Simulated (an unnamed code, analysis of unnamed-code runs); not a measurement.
# Cr on the Ga site in GaP: charge-transition level against experiment

Subject: Cr on the Ga site in GaP. Wanted: its charge-transition level, in one set-up (PBE, 64-site cell, PBE lattice, 420 eV, k: the single point 1/4 1/4 1/4 then 2x2x2 shifted 0.5 0.5 0.5, symmetric start). The model is a cell of 64 host atoms with 1 Ga taken out and 1 Cr put in. The level is the Fermi energy at which two charge states have equal formation energy, after a correction for the images of the charge. Another start tests whether the structure found is the lowest.

What was measured. (0/-1) level above the valence-band top: 1.125 eV at 4.2 K, by two-step excitation of photoluminescence (optical) (quoted in “Electronic structure of transition-atom impurities in GaP”, 1985, V. A. Singh and Alex Zunger, quoting earlier work (1982)). (+1/0) level above the valence-band top: 0.5 eV, by quenching data and EPR; photocapacitance (quoted in “Electronic structure of transition-atom impurities in GaP”, 1985, V. A. Singh and Alex Zunger, quoting earlier work (1978)). The calculation is set beside it at the end.

Calculated with the unnamed code; plane-wave PAW DFT, PBE; relaxation of all atoms of a defect supercell.

### 1. The starting structure

The cell holds 64 atoms: 31 Ga, 32 P and 1 Cr. Its edges and angles: a = 11.010 Å, b = 11.010 Å, c = 11.010 Å, α = 90.0°, β = 90.0°, γ = 90.0°. It derives from GaP (space group F-43m). Nearest the centre at fractional (0.500, 0.500, 0.500): Cr57 at 0.00 Å, P61 at 2.38 Å, P23 at 2.38 Å, P38 at 2.38 Å, P16 at 2.38 Å, Ga50 at 3.89 Å, Ga28 at 3.89 Å, Ga19 at 3.89 Å. The cell carries charge +1.

The host's primitive cell comes from a first run (plane-wave PAW DFT, PBE; relaxation of the host's cell and atoms): vectors of 3.893, 3.893 and 3.893 Å. That is 20.86 Å³ an atom, 3.0 % over the diffraction cell's volume. The supercell is built on it.

### 2. Relaxation, charge +1

Every later number rests on the structure around the defect, so the atoms are relaxed at the host's lattice first.

Input file relax0/input.yaml:

```yaml
relax:
  f_tol: 0.02
  max_steps: 80
  escape_saddle: false
crystal:
  lattice:
    - [11.01025696, 0.0, 0.0]
    - [0.0, 0.0, -11.01025696]
    - [0.0, 11.01025696, 0.0]
  atoms:
    - { symbol: Ga, position: [0.0, 0.0, 0.0] }
    - { symbol: Ga, position: [0.0, 0.25, 0.25] }
    - { symbol: Ga, position: [0.25, 0.0, 0.25] }
    - { symbol: Ga, position: [0.25, 0.25, 0.0] }
    - { symbol: P, position: [0.125, 0.125, 0.125] }
    - { symbol: P, position: [0.125, 0.375, 0.375] }
    - { symbol: P, position: [0.375, 0.125, 0.375] }
    - { symbol: P, position: [0.375, 0.375, 0.125] }
    - { symbol: Ga, position: [0.0, 0.0, 0.5] }
    - { symbol: Ga, position: [0.0, 0.25, 0.75] }
    - { symbol: Ga, position: [0.25, 0.0, 0.75] }
    - { symbol: Ga, position: [0.25, 0.25, 0.5] }
    - { symbol: P, position: [0.125, 0.125, 0.625] }
    - { symbol: P, position: [0.125, 0.375, 0.875] }
    - { symbol: P, position: [0.375, 0.125, 0.875] }
    - { symbol: P, position: [0.375, 0.375, 0.625] }
    - { symbol: Ga, position: [0.0, 0.5, 0.0] }
    - { symbol: Ga, position: [0.0, 0.75, 0.25] }
    - { symbol: Ga, position: [0.25, 0.5, 0.25] }
    - { symbol: Ga, position: [0.25, 0.75, 0.0] }
    - { symbol: P, position: [0.125, 0.625, 0.125] }
    - { symbol: P, position: [0.125, 0.875, 0.375] }
    - { symbol: P, position: [0.375, 0.625, 0.375] }
    - { symbol: P, position: [0.375, 0.875, 0.125] }
    - { symbol: Ga, position: [0.0, 0.5, 0.5] }
    - { symbol: Ga, position: [0.0, 0.75, 0.75] }
    - { symbol: Ga, position: [0.25, 0.5, 0.75] }
    - { symbol: Ga, position: [0.25, 0.75, 0.5] }
    - { symbol: P, position: [0.125, 0.625, 0.625] }
    - { symbol: P, position: [0.125, 0.875, 0.875] }
    - { symbol: P, position: [0.375, 0.625, 0.875] }
    - { symbol: P, position: [0.375, 0.875, 0.625] }
    - { symbol: Ga, position: [0.5, 0.0, 0.0] }
    - { symbol: Ga, position: [0.5, 0.25, 0.25] }
    - { symbol: Ga, position: [0.75, 0.0, 0.25] }
    - { symbol: Ga, position: [0.75, 0.25, 0.0] }
    - { symbol: P, position: [0.625, 0.125, 0.125] }
    - { symbol: P, position: [0.625, 0.375, 0.375] }
    - { symbol: P, position: [0.875, 0.125, 0.375] }
    - { symbol: P, position: [0.875, 0.375, 0.125] }
    - { symbol: Ga, position: [0.5, 0.0, 0.5] }
    - { symbol: Ga, position: [0.5, 0.25, 0.75] }
    - { symbol: Ga, position: [0.75, 0.0, 0.75] }
    - { symbol: Ga, position: [0.75, 0.25, 0.5] }
    - { symbol: P, position: [0.625, 0.125, 0.625] }
    - { symbol: P, position: [0.625, 0.375, 0.875] }
    - { symbol: P, position: [0.875, 0.125, 0.875] }
    - { symbol: P, position: [0.875, 0.375, 0.625] }
    - { symbol: Ga, position: [0.5, 0.5, 0.0] }
    - { symbol: Ga, position: [0.5, 0.75, 0.25] }
    - { symbol: Ga, position: [0.75, 0.5, 0.25] }
    - { symbol: Ga, position: [0.75, 0.75, 0.0] }
    - { symbol: P, position: [0.625, 0.625, 0.125] }
    - { symbol: P, position: [0.625, 0.875, 0.375] }
    - { symbol: P, position: [0.875, 0.625, 0.375] }
    - { symbol: P, position: [0.875, 0.875, 0.125] }
    - { symbol: Cr, position: [0.5, 0.5, 0.5], spin: 2.0 }
    - { symbol: Ga, position: [0.5, 0.75, 0.75] }
    - { symbol: Ga, position: [0.75, 0.5, 0.75] }
    - { symbol: Ga, position: [0.75, 0.75, 0.5] }
    - { symbol: P, position: [0.625, 0.625, 0.625] }
    - { symbol: P, position: [0.625, 0.875, 0.875] }
    - { symbol: P, position: [0.875, 0.625, 0.875] }
    - { symbol: P, position: [0.875, 0.875, 0.625] }
  host:
    repeats: [2, 2, 2]
    atoms:
      - { symbol: Ga, position: [0.0, 0.0, 0.0] }
      - { symbol: Ga, position: [0.0, 0.5, 0.5] }
      # ... 6 more atoms of the perfect host
total_charge: 1
basis:
  ecutwfc: 420
  xc_grid: 2
hamiltonian:
  xc: pbe
kpoints:
  mp_grid: { grid: [1, 1, 1], shift: [0.25, 0.25, 0.25] }
magnetization:
  spin_polarized: true
  initial_magnetization: 2
  spin_locking: { lock_magnetization: hard }
scf:
  occupations: { method: fermi_dirac, width: 0.01 }
  max_iter: 120
output:
  forces: true
  charged_corrections:
    epsilon: 10.62
    static_epsilon: 12.85
    defect_position: [0.5, 0.5, 0.5]
checkpoint:
  write: "../relax0.run"
  compress: false
  write_wavefunctions: true
  write_every: 100000
```

Started as:

```
$ dft run input.yaml --threads 4 --pin off --max-ram 7536MiB --backend cpu --events-out ev --progress --plain --runs-dir out
```

Numbers of over 12 decimals in the logs are rounded to 6 here.

What it wrote:

```text
[... repeated set-up lines and file paths are left out, and long positions are rounded to six places ...]
Engine: dft, aarch64-unknown-linux-gnu
Pseudopotentials: kind: paw
Pseudopotential: Ga, paw, valence charge 13, recommended cutoff 420 eV (normal), Ga.paw
Pseudopotential: P, paw, valence charge 5, recommended cutoff 420 eV (normal), P.paw
Pseudopotential: Cr, paw, valence charge 14, recommended cutoff 420 eV (normal), Cr.paw
Functional definition: PBE
  parameter kappa = 0.804
  parameter beta = 0.066725
  exchange = pbe_x(kappa = kappa, mu = beta*pi^2/3)
  correlation = pbe_c(beta = beta)
Crystal: 64 atoms, lattice volume = 1334.727 Å³
Basis set: ecut = 420 eV, 26001 PW (Γ), exchange–correlation on 150×150×150 points (8 copies of the dense FFT grid, shifted against one another)
Bands: 353, of which v1, the nominal top of the filled ones, is band 288 counted from 1 (287 counted from 0)
Symmetry: 6 space group operations
k-points: 1
Non-local potential: Ga, projectors of the file, l = 0: 2, l = 1: 2, l = 2: 3, l = 3: 1
Non-local potential: P, projectors of the file, l = 0: 2, l = 1: 2, l = 2: 2
Non-local potential: Cr, projectors of the file, l = 0: 3, l = 1: 2, l = 2: 3, l = 3: 1
PAW form: soft (Blöchl's): semilocal exchange-correlation on the pseudo side does not see the compensation charge
PAW one-centre angular grid: Ga, 590 points (default); XC on 64 Gauss nodes
PAW one-centre angular grid: P, 110 points (default); XC on 64 Gauss nodes
PAW one-centre angular grid: Cr, 590 points (default); XC on 64 Gauss nodes
Initial density: superposition of atomic densities (chi_scale 0.1, normalization cell)
Starting moments: Σ|m| = 2 μB on 1 of 64 sites
Initial wavefunctions: pseudopotential atomic-orbital guess
Functional: x = pbe(κ = 0.804, μ = 0.219515), c = pbe(β = 0.066725)
SCF iter   1: F=—  HF=-144873.335908 eV  |F-HF|=—  |Δ(HF+E_count)|=         —  Δρ=2.60e-2 (↑2.56e-2 ↓2.60e-2)  dr2=3.99e1  dr2_m=1.13e-1  M=2.000 μB ∫|m|=2.494 μB  β_m=0.30  ethr=3.10e-3  ⟨swp⟩=7.5  Hψ=2854  notcnv=0
preconditioner: auto → Resta (q_TF=auto, 2.372 Å⁻¹)  ε∞=4.4  [insulator: Δε(μ)=0.902 eV  Ē_g=13.204 eV  σ=0.010 eV  W_gap=1.00  n_scr=304 (ndim 8)  ℏωp=24.2 eV  f_vac=0.000  D(μ)=0.00/eV (n_scr^D=0)  ε∞_Penn≈4.4]
spin=Collinear: Resta preconditioning applied to the charge; magnetization (m = ρ↑ − ρ↓) channel mixes plain (no charge-response kernel on spin).
SCF iter   2: F=—  HF=-144868.650810 eV  |F-HF|=—  |Δ(HF+E_count)|=    4.69e0  Δρ=1.68e-2 (↑1.67e-2 ↓1.68e-2)  dr2=1.36e1  dr2_m=1.89e-1  M=2.000 μB ∫|m|=2.571 μB  β_m=0.45  ethr=3.10e-3  ⟨swp⟩=4.0  Hψ=1413  notcnv=0  defer=121
SCF iter   3: F=—  HF=-144866.115644 eV  |F-HF|=—  |Δ(HF+E_count)|=    2.54e0  Δρ=8.24e-3 (↑7.51e-3 ↓8.24e-3)  dr2=3.04e0  dr2_m=2.22e-2  M=2.000 μB ∫|m|=2.716 μB  β_m=0.50  ethr=2.36e-3  ⟨swp⟩=3.0  Hψ=1350  notcnv=0  defer=121
SCF iter   4: F=—  HF=-144865.840864 eV  |F-HF|=—  |Δ(HF+E_count)|=   2.75e-1  Δρ=2.95e-3 (↑2.95e-3 ↓1.99e-3)  dr2=3.10e-1  dr2_m=1.84e-2  M=2.000 μB ∫|m|=2.931 μB  β_m=0.64  ethr=5.28e-4  ⟨swp⟩=3.5  Hψ=1303  notcnv=0  defer=121
SCF iter   5: F=—  HF=-144865.926037 eV  |F-HF|=—  |Δ(HF+E_count)|=   8.52e-2  Δρ=1.07e-3 (↑8.27e-4 ↓1.07e-3)  dr2=4.30e-2  dr2_m=3.92e-3  M=2.000 μB ∫|m|=3.073 μB  β_m=0.60  ethr=5.39e-5  ⟨swp⟩=4.5  Hψ=1370  notcnv=0  defer=118
SCF iter   6: F=—  HF=-144865.944795 eV  |F-HF|=—  |Δ(HF+E_count)|=         —  Δρ=1.16e-3 (↑1.16e-3 ↓1.13e-3)  dr2=6.15e-3  dr2_m=1.44e-2  M=2.000 μB ∫|m|=3.268 μB  β_m=0.60  ethr=7.47e-6  ⟨swp⟩=2.5  Hψ=1345  notcnv=0  defer=118
SCF iter   7: F=—  HF=-144865.951333 eV  |F-HF|=—  |Δ(HF+E_count)|=   6.54e-3  Δρ=7.00e-4 (↑7.00e-4 ↓5.72e-4)  dr2=1.93e-3  dr2_m=4.26e-3  M=2.000 μB ∫|m|=3.327 μB  β_m=0.80  ethr=1.07e-6  ⟨swp⟩=2.5  Hψ=1295  notcnv=0  defer=118
SCF iter   8: F=—  HF=-144865.953565 eV  |F-HF|=—  |Δ(HF+E_count)|=   2.23e-3  Δρ=3.16e-5 (↑2.74e-5 ↓3.16e-5)  dr2=2.23e-5  dr2_m=5.32e-6  M=2.000 μB ∫|m|=3.386 μB  β_m=0.87  ethr=3.36e-7  ⟨swp⟩=2.5  Hψ=1299  notcnv=0  defer=118
SCF iter   9: F=—  HF=-144865.953599 eV  |F-HF|=—  |Δ(HF+E_count)|=   3.38e-5  Δρ=2.63e-5 (↑2.63e-5 ↓1.02e-5)  dr2=1.15e-5  dr2_m=2.54e-6  M=2.000 μB ∫|m|=3.390 μB  β_m=0.80  ethr=3.87e-9  ⟨swp⟩=3.0  Hψ=1422  notcnv=0  defer=118
SCF iter  10: F=—  HF=-144865.953598 eV  |F-HF|=—  |Δ(HF+E_count)|=   4.81e-7  Δρ=1.10e-5 (↑1.10e-5 ↓5.34e-6)  dr2=3.08e-6  dr2_m=2.94e-7  M=2.000 μB ∫|m|=3.391 μB  β_m=0.77  ethr=1.99e-9  ⟨swp⟩=2.0  Hψ=1281  notcnv=0  defer=118
SCF iter  11: F=-144865.953598 eV  HF=-144865.953598 eV  |F-HF|=7.77e-9  |Δ(HF+E_count)|=   3.58e-8  Δρ=2.33e-6 (↑2.33e-6 ↓2.28e-6)  dr2=2.30e-7  dr2_m=1.18e-8  M=2.000 μB ∫|m|=3.392 μB  ethr=5.35e-10  ⟨swp⟩=2.0  Hψ=2101  notcnv=0
SCF 1 converged in 11 iterations: F = -144865.953598 eV  dr2 = 2.30e-7
  greatest PAW one-centre occupation: 1.000 electrons in one spin orbital (limit 2), on the Cr atom at site 56 (counted from 0), in its partial waves of l = 0
relax step   1: F+E_penalty+E_count = -144865.95359846 eV  Δ(F+E_penalty+E_count) = +0.000e0 eV  max|allowed force component| = 4.876e-1 eV/Å  Δτ_max = 0.0000 Å  (11 SCF iters, dr2 threshold 1.00e-5 eV, accepted)
[... the SCF cycles and remarks between the steps are left out from here to the last step ...]
relax step   2: F+E_penalty+E_count = -144866.08349223 eV  Δ(F+E_penalty+E_count) = -1.299e-1 eV  max|allowed force component| = 2.011e-1 eV/Å  Δτ_max = 0.0854 Å  (9 SCF iters, dr2 threshold 1.49e-5 eV, accepted)
relax step   3: F+E_penalty+E_count = -144866.10858929 eV  Δ(F+E_penalty+E_count) = -2.510e-2 eV  max|allowed force component| = 3.328e-2 eV/Å  Δτ_max = 0.0480 Å  (9 SCF iters, dr2 threshold 2.53e-6 eV, accepted)
SCF iter   1: F=—  HF=-144866.110392 eV  |F-HF|=—  |Δ(HF+E_count)|=         —  Δρ=1.74e-4 (↑1.74e-4 ↓1.31e-4)  dr2=5.09e-4  dr2_m=1.43e-4  M=2.000 μB ∫|m|=2.983 μB  β_m=0.65  ethr=1.29e-6  ⟨swp⟩=5.0  Hψ=1586  notcnv=0  defer=118
SCF iter   2: F=—  HF=-144866.109292 eV  |F-HF|=—  |Δ(HF+E_count)|=   1.10e-3  Δρ=6.54e-5 (↑4.56e-5 ↓6.54e-5)  dr2=1.16e-4  dr2_m=9.35e-6  M=2.000 μB ∫|m|=2.983 μB  β_m=0.57  ethr=8.84e-8  ⟨swp⟩=2.0  Hψ=1396  notcnv=0  defer=118
SCF iter   3: F=—  HF=-144866.109353 eV  |F-HF|=—  |Δ(HF+E_count)|=   6.06e-5  Δρ=3.67e-5 (↑3.67e-5 ↓3.03e-5)  dr2=2.48e-5  dr2_m=8.76e-6  M=2.000 μB ∫|m|=2.985 μB  β_m=0.66  ethr=2.01e-8  ⟨swp⟩=2.5  Hψ=1305  notcnv=0  defer=118
SCF iter   4: F=—  HF=-144866.109362 eV  |F-HF|=—  |Δ(HF+E_count)|=   9.79e-6  Δρ=1.07e-5 (↑7.31e-6 ↓1.07e-5)  dr2=7.26e-6  dr2_m=7.71e-8  M=2.000 μB ∫|m|=2.986 μB  β_m=0.78  ethr=4.31e-9  ⟨swp⟩=3.0  Hψ=1318  notcnv=0  defer=118
SCF iter   5: F=—  HF=-144866.109366 eV  |F-HF|=—  |Δ(HF+E_count)|=   3.55e-6  Δρ=4.18e-6 (↑4.18e-6 ↓2.70e-6)  dr2=4.70e-7  dr2_m=4.83e-8  M=2.000 μB ∫|m|=2.986 μB  β_m=0.84  ethr=1.26e-9  ⟨swp⟩=3.0  Hψ=1315  notcnv=0  defer=118
SCF iter   6: F=—  HF=-144866.109366 eV  |F-HF|=—  |Δ(HF+E_count)|=   7.50e-8  Δρ=2.36e-6 (↑2.36e-6 ↓7.90e-7)  dr2=1.38e-7  dr2_m=1.27e-8  M=2.000 μB ∫|m|=2.987 μB  β_m=0.89  ethr=8.16e-11  ⟨swp⟩=3.0  Hψ=1369  notcnv=0  defer=118
SCF iter   7: F=—  HF=-144866.109366 eV  |F-HF|=—  |Δ(HF+E_count)|=   5.17e-8  Δρ=9.37e-7 (↑9.37e-7 ↓3.85e-7)  dr2=1.92e-8  dr2_m=1.80e-9  M=2.000 μB ∫|m|=2.987 μB  β_m=0.84  ethr=2.40e-11  ⟨swp⟩=2.0  Hψ=1289  notcnv=0  defer=118
SCF iter   8: F=—  HF=-144866.109366 eV  |F-HF|=—  |Δ(HF+E_count)|=   1.38e-8  Δρ=1.32e-6 (↑1.32e-6 ↓8.48e-7)  dr2=1.05e-7  dr2_m=7.42e-10  M=2.000 μB ∫|m|=2.987 μB  β_m=0.75  ethr=3.33e-12  ⟨swp⟩=2.5  Hψ=1312  notcnv=0  defer=118
SCF iter   9: F=-144866.109366 eV  HF=-144866.109366 eV  |F-HF|=1.41e-8  |Δ(HF+E_count)|=   6.52e-9  Δρ=4.53e-7 (↑4.53e-7 ↓3.14e-7)  dr2=1.49e-8  dr2_m=7.19e-11  M=2.000 μB ∫|m|=2.987 μB  ethr=3.33e-12  ⟨swp⟩=2.0  Hψ=2024  notcnv=0
SCF 4 converged in 9 iterations: F = -144866.109366 eV  dr2 = 1.49e-8
relax step   4: F+E_penalty+E_count = -144866.10936587 eV  Δ(F+E_penalty+E_count) = -7.766e-4 eV  max|allowed force component| = 5.313e-3 eV/Å  Δτ_max = 0.0048 Å  (9 SCF iters, accepted)
NSCF: frozen V_eff on 1 k-points
the band table was solved once a step of the walk had ended and its energy, with any forces and stress, was formed, with the checks that follow a solve (2687 applications of the Hamiltonian). They found nothing against the state; [...]
SCF converged after 9 iterations
Stability checked in part: among states of this total moment the steps that led to this state did not find it unstable. No probe was made; neither looks for a lower state of another moment (fixed_total_moment; see scf.lower_state_search)
Magnetization: 2.0000 μB (289.0000 up, 287.0000 down)
Absolute magnetization: 2.9843 μB (∫|ρ↑−ρ↓|, with the PAW one-centre terms)
Spin contamination: 0.1740 ħ² per cell (⟨S²⟩ above its minimum at these occupations)
Per-site moments (μB) at R_I (Å): [(-0.000603904, 0.981183), (4.19526691601136e-5, 0.982239), (4.195266916031805e-5, 0.982239), [... 61 left out ...]
Free energy (F): -144866.109366 eV
Harris-Foulkes:  -144866.109366 eV  (|F-HF|=1.41e-8)
Internal energy: -144866.109366 eV  (E = F + TS)
E sigma→0 (E₀):  -144866.109366 eV
Fermi energy:    6.786997 (↑ 6.783027, ↓ 7.058866) eV
--- Per-component energies (eV) ---
  E_band       = -2281.634674
  E_kinetic    = 6142.121715
  E_local      = -70956.242595  (includes V_loc(G=0)·N_el)
  E_nonlocal   = 14336.385524
  E_hartree    = 32669.275906
  E_xc         = -4227.519576
  E_vxc        = -3892.079030  (∫ρ·V_xc dr)
  E_paw        = -81081.342497  (= ΣΔE_a)
  E_vpaw       = -13250.364087  (= ΣTr[D̂ρ^β])
  E_aug_tail   = -0.002291  (compensation charges beyond the density's cutoff)
  E_ewald      = -41748.785552
  E_smearing   = -0.000000  (= −TS)
  E_closure    = -0.000000  (closes the sum)
  E_deformation_potential = 13.089820  (in the stress; not in F)
  Σ components = -144866.109366   (vs F -144866.109366, Δ=0.00e0)
--- Forces (eV/Å), atoms counted from 1 ---
  atom   1  Ga    -0.00045392    -0.00045392     0.00045392
  atom   2  Ga    -0.00195428    -0.00036807     0.00036807
  [... 13 atoms left out ...]
  atom  16  P      0.00014207    -0.00415161    -0.00014207
  [... 6 atoms left out ...]
  atom  23  P      0.00014207     0.00014207     0.00415161
  [... 3 atoms left out ...]
  atom  27  Ga     0.00068055     0.00031972     0.00531287
  atom  28  Ga     0.00068055    -0.00531287    -0.00031972
  [... 9 atoms left out ...]
  atom  38  P     -0.00415161     0.00014207    -0.00014207
  [... 3 atoms left out ...]
  atom  42  Ga    -0.00531287     0.00031972    -0.00068055
  [... 1 atom left out ...]
  atom  44  Ga     0.00031972    -0.00531287    -0.00068055
  [... 5 atoms left out ...]
  atom  50  Ga    -0.00531287     0.00068055    -0.00031972
  [... 6 atoms left out ...]
  atom  57  Cr    -0.00291791    -0.00291791     0.00291791
  [... 3 atoms left out ...]
  atom  61  P      0.00149771     0.00149771    -0.00149771
  [... 3 atoms left out ...]
  max |Σ_I F_I| component: 2.56e-6 eV/Å
--- Charged-cell corrections in eV (Makov–Payne, q = +1.000 e, ε = 12.850) ---
  F (periodic)     = -144866.109366  (uncorrected; the corrections below are reported, never added to it)
  E_corr1          = +0.144386  (monopole, q²α_M/2εL)
  F Makov-Payne    = -144865.964980  (F + E_corr1; no measured alignment; for a localised charge, not one spread in a band: unchecked)
  no potential alignment in this run, which stands beside a crystal: run the host's input off dft write-host-input, and read the two finished runs by dft place-levels (neither reads a slab, a wire or a sheet, whose cell leaves a vacuum)
--- Band table (eV) ---
  k-point 0 ↑: bands = ["-65.8952", "-37.3276", "-37.2207", "-37.2207", [... 345 left out ...] "11.5676", "11.6350", "11.6350", "11.6374"]
  k-point 0 ↓: bands = ["-63.7015", "-35.1443", "-35.0783", "-35.0783", [... 345 left out ...] "11.5687", "11.6376", "11.6478", "11.6478"]
--- Relaxed structure (4 steps of the walk, 4 accepted, 0 SCFs on fresh bases) ---
  F+E_penalty+E_count = -144866.10936587 eV   max|allowed force component| = 5.313e-3 eV/Å
  atoms:
    - { symbol: Ga, position: [0.000165, 0.000165, 0.000165] }
    - { symbol: Ga, position: [0.000507, 0.250069, 0.250069] }
    [... 13 atoms left out ...]
    - { symbol: P, position: [0.378507, 0.378507, 0.623142] }
    [... 6 atoms left out ...]
    - { symbol: P, position: [0.378507, 0.623142, 0.378507] }
    [... 3 atoms left out ...]
    - { symbol: Ga, position: [0.249725, 0.502663, 0.750842] }
    - { symbol: Ga, position: [0.249725, 0.750842, 0.502663] }
    [... 9 atoms left out ...]
    - { symbol: P, position: [0.623142, 0.378507, 0.378507] }
    [... 3 atoms left out ...]
    - { symbol: Ga, position: [0.502663, 0.249725, 0.750842] }
    [... 1 atom left out ...]
    - { symbol: Ga, position: [0.750842, 0.249725, 0.502663] }
    [... 5 atoms left out ...]
    - { symbol: Ga, position: [0.502663, 0.750842, 0.249725] }
    [... 6 atoms left out ...]
    - { symbol: Cr, position: [0.497164, 0.497164, 0.497164] }
    [... 3 atoms left out ...]
    - { symbol: P, position: [0.618259, 0.618259, 0.618259] }
    [... 3 atoms left out ...]
```

Wall time 5.6 min (4 threads of Arm Neoverse V1, shared host); peak memory 4.8 GiB; 22 min of CPU time.

The steps of the relaxation:

```tsv
step	energy less that of the first step (eV)	largest force component (eV/Å)
1	0.0000	0.4876
2	-0.1299	0.2011
3	-0.1550	0.0333
4	-0.1558	0.0053
```

The run keeps the 6 symmetry operations that it works with, so distortions that break them were not tested.

The atoms that moved most (Å):

```tsv
atom	dx	dy	dz	length
P61	-0.074	-0.074	0.074	0.129
P23	0.039	0.039	0.020	0.058
P16	0.039	-0.020	-0.039	0.058
P38	-0.020	0.039	-0.039	0.058
Cr57	-0.031	-0.031	0.031	0.054
Ga28	-0.003	0.029	-0.009	0.031
Ga50	0.029	-0.003	-0.009	0.031
Ga51	0.009	-0.003	-0.029	0.031
```

Neighbours of Cr57 at the end:

```tsv
atom	distance (Å)
P61	2.309
P38	2.310
P23	2.310
P16	2.310
Ga19	3.851
Ga34	3.851
Ga12	3.851
Ga42	3.902
Ga28	3.902
Ga51	3.902
Ga27	3.902
Ga50	3.902
Ga44	3.902
Ga59	3.925
Ga58	3.925
Ga60	3.925
```

This step gave:

* free energy: -144866.1094 eV
* total moment: 2 μB
* integral of the absolute spin density: 2.984 μB
* spin contamination: 0.1740

The other runs of this kind differ in structure, charge or spin alone:

```tsv
run	outcome	energy less the first (eV)	moment (μB)	time
relaxation, charge +1	converged	0.0000	2.00	5.6 min
relaxation, charge 0	converged	7.0817	3.00	4.4 min
```

The relaxation ends 2.4 meV an atom lower, with a largest force component of 0.0053 eV/Å.

[end of part 1 of 2]

[Logs are printed without paths, hosts, clocks, repeated set-up lines and the standing remarks that a program may print on its own settings, such as how far it seeks lower states.]

[Hosts, paths, dates, database ids (printed as entryN), source tags and the programs' standing remarks are cut or masked in the printed files.]

[For some hosts the program warned that the k-mesh of the response run may be too coarse for force constants and the static dielectric constant; such warnings are not shown here.]
